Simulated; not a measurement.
# Optical response of RbCl, part 2 of 2

What colour and refractive index does RbCl have at this level of theory? The cell comes from an older database entry, whose edges can differ from later determinations, mostly by under a per cent.

DFT, PBE, plane-wave PAW, default files, scalar-relativistic, independent-particle optical response without local fields.

So far. Step 2 (Ground state and bands): There is a gap, 5.05 eV on the path, so no carriers' term is needed. The cell is left with a pressure of 1.2 GPa, as it stands unrelaxed at this level.

The database entry behind the starting cell differs from later determinations by our own check (about 0.5 % short), so it need not match the best structure at ambient conditions.

## 3. Spectrum (continued)

From ε follow the optical constants at some laser and lamp lines:

```tsv
wavelength (nm)	n	k	R (%)	1/α
1550	1.62	0.000	5.6	over 1 mm
800	1.63	0.000	5.7	over 1 mm
633	1.64	0.000	5.8	over 1 mm
532	1.64	0.000	5.9	over 1 mm
405	1.67	0.000	6.3	over 1 mm
248	1.87	0.008	9.2	2.5 µm
193	2.08	0.284	13.1	54 nm
```

Rows near the edge hang on the gap, which this functional as a rule makes too small, and phonon-assisted absorption is left out.

Through 1 µm of it, D65 light comes out colourless (x = 0.313, y = 0.330; 89 % transmitted).

The f-sum over the summed bands holds 13.7 of the cell's 16 electrons outside the frozen cores, 4 of which lie in bands more than 12 eV below the Fermi level, whose transitions come at higher energies. Up to 20 eV the strength has a mean oscillator energy of 11.9 eV, close to the main peak.

## 4. Static response with local fields

Perturbation theory gives the static response with local fields and the functional's kernel, and it needs no empty bands.

This step: DFT, PBE, plane-wave PAW, default files, scalar-relativistic, static field response by perturbation theory with local fields.

input.yaml reads:

```yaml
crystal:
  lattice:
    - [0.0, 3.274, 3.274]
    - [3.274, 0.0, 3.274]
    - [3.274, 3.274, 0.0]
  atoms:
    - { symbol: Rb, position: [0.0, 0.0, 0.0] }
    - { symbol: Cl, position: [0.5, 0.5, 0.5] }
kpoints:
  mp_grid: { grid: [6, 6, 6] }
scf:
  occupations: { method: fixed }
hamiltonian:
  xc: pbe
  pseudopotentials: { kind: paw }
dielectric: {}
```

Command:

```bash
$ dft run input.yaml --threads 4 --pin off --max-ram 8192MiB --backend cpu --events-out ev --progress --plain --runs-dir out
```

Numbers of over 12 decimals in the logs are rounded to 6 here.

What it wrote:

```text
[...]
Crystal: 2 atoms, lattice volume = 70.189 Å³
Basis set: ecut = 420 eV, 1363 PW (Γ), exchange–correlation on 64×64×64 points (8 copies of the dense FFT grid, shifted against one another)
Bands: 12, of which v1, the nominal top of the filled ones, is band 8 counted from 1 (7 counted from 0)
Symmetry: 48 space group operations
k-points: 30 of 216 (irreducible under 8 space group operations, time reversal used)
[...]
SCF iter   1: F=—  HF=-4350.748131 eV  |F-HF|=—  |Δ(HF+E_count)|=         —  Δρ=2.41e-4  dr2=5.80e-5  ethr=1.77e-3  ⟨swp⟩=6.2  Hψ=2052  notcnv=0  defer=58
[...]
SCF iter   6: F=-4350.748427 eV  HF=-4350.748427 eV  |F-HF|=2.73e-12  |Δ(HF+E_count)|=   1.85e-9  Δρ=1.04e-7  dr2=1.16e-11  ethr=1.00e-12  ⟨swp⟩=6.6  Hψ=1625  notcnv=0
SCF 1 converged in 6 iterations: F = -4350.748427 eV  dr2 = 1.16e-11
[...]
DFPT response loops at Γ: preconditioner auto → none (the input reference at scf.mixing.eps_inf says where Resta's filter doesn't serve); β = 0.50; Broyden in place of MSR1
SCF converged after 6 iterations
Free energy (F): -4350.748427 eV
[...]
Internal energy: -4350.748427 eV  (E = F + TS)
E sigma→0 (E₀):  -4350.748427 eV
Fermi energy:    1.103114 eV
[...]
--- Band table (eV; the first three rows and the last of 30) ---
  k-point 0: bands = [... 4 lower, -6.8293, 1.1031, 1.1031, 1.1031, 6.1533, 9.0976, 9.0976, 9.0976]
  k-point 1: bands = [... 4 lower, -6.8216, 0.8411, 1.0106, 1.0106, 6.7832, 8.9295, 9.4459, 9.4459]
  k-point 2: bands = [... 4 lower, -6.8066, 0.4082, 0.8360, 0.8360, 8.1305, 8.9403, 10.4114, 10.4114]
  k-point 29: bands = [... 4 lower, -6.8460, 0.7353, 0.8212, 0.9268, 8.0089, 9.7016, 9.9823, 11.0057]
--- Dielectric response (ions clamped): 1 representative field direction + reference, on 30 of 216 k-points (Σ response iterations 7) ---
  k mesh reduced under 8 symmetry operations, with k and −k counted as one. Each operation leaves every solved perturbation unchanged. A smaller set is not considered because the run solves the response to a homogeneous field
  ε∞ (high-frequency dielectric tensor):
        2.353350    -0.000000    -0.000000
        0.000000     2.353350    -0.000000
        0.000000    -0.000000     2.353350
  Born effective charges Z* (e; rows j = field, columns β = displacement):
    site 0:
         1.16465   -0.00000   -0.00000
        -0.00000    1.16465   -0.00000
        -0.00000   -0.00000    1.16465
    site 1:
        -1.16465    0.00000    0.00000
         0.00000   -1.16465    0.00000
         0.00000    0.00000   -1.16465
  Z* charge neutrality: 1.337e-6 e pre-enforcement
  k-mesh period / interband length: 27.8 Å / 1.18 Å = 23.52 at k = (0.0000, 0.0000, 0.0000), direct gap 5.050 eV — 14 or more, which is no proof of convergence
```

Elapsed: 1.5 s, on 4 threads of Intel Xeon Platinum 8488C (Sapphire Rapids), shared host; peak memory 0.43 GiB.

Numbers from this step:

- electronic dielectric constant ε∞, mean over x, y and z (by symmetry where fewer were run): 2.353

ε∞ with local fields:

```
2.35 0.00 0.00
0.00 2.35 0.00
0.00 0.00 2.35
```

Diagonal elements. Born, by row:

```tsv
atom	Z*xx (e)	Z*yy (e)	Z*zz (e)
Rb1	1.165	1.165	1.165
Cl2	-1.165	-1.165	-1.165
```

Mean Born charges are Rb +1.16 and Cl -1.16, against formal valences of +1 and -1. The largest lies a little above its ionic value.

## 5. Outcome

- gap on the path: 5.05 eV
- least direct gap on the path: 5.05 eV
- electronic dielectric constant ε∞, mean over x, y and z (by symmetry where fewer were run) (independent particles): 2.60
- absorption onset, first axis (α over 10⁴ cm⁻¹, or the direct gap if that lies higher): 5.05 eV
- main peak of Im epsilon, first axis: 9.93 eV
- centre of weight of the strongest loss peak in the window, first axis: 11.6 eV
- electronic dielectric constant ε∞, mean over x, y and z (by symmetry where fewer were run) (static response with local fields): 2.35

What this shows: At this level (PBE, independent particles) RbCl has ε∞ = 2.60 (2.35 with local fields) and n = 1.62 at 1550 nm; absorption sets in near 5.1 eV, and Im ε peaks at 9.9 eV. The gap on the path is direct, 5.05 eV. Absorption passes 10⁴ cm⁻¹ from the direct gap on, 5.05 eV, in the ultraviolet, so the visible is passed. The strongest loss structure up to 20 eV has its centre of weight at 11.6 eV; a free-electron gas of the 13.7 electrons in the f-sum would put its plasmon at 16.4 eV. Distinct maxima of Im ε, read by a parabola through the highest points, lie at 7.99 eV (3.8), 9.93 eV (4.3), 15.36 eV (3.6) and 17.82 eV (3.0). The f-sum over the summed bands holds 13.7 of the cell's 16 electrons outside the frozen cores, 4 of which lie in bands more than 12 eV below the Fermi level, whose transitions come at higher energies. Up to 20 eV the strength has a mean oscillator energy of 11.9 eV, close to the main peak. Through 1 µm of it, D65 light comes out colourless (x = 0.313, y = 0.330; 89 % transmitted). With local fields and the functional's kernel the static response is 2.35 against 2.60 for independent particles (-10 %). In the base spectrum excitons and phonon-assisted transitions are missing, and so are local fields; PBE gaps are as a rule too small, which pulls the onset down and ε∞ up. In the base run ε includes the program's bounded estimate of what the bands above those summed add.

[Logs are printed without paths, hosts, clocks, repeated set-up lines and the standing remarks that a program may print on its own settings, such as how far it seeks lower states.]

[Hosts, paths, dates, database ids (printed as entryN), source tags and the programs' standing remarks are cut or masked in the printed files.]
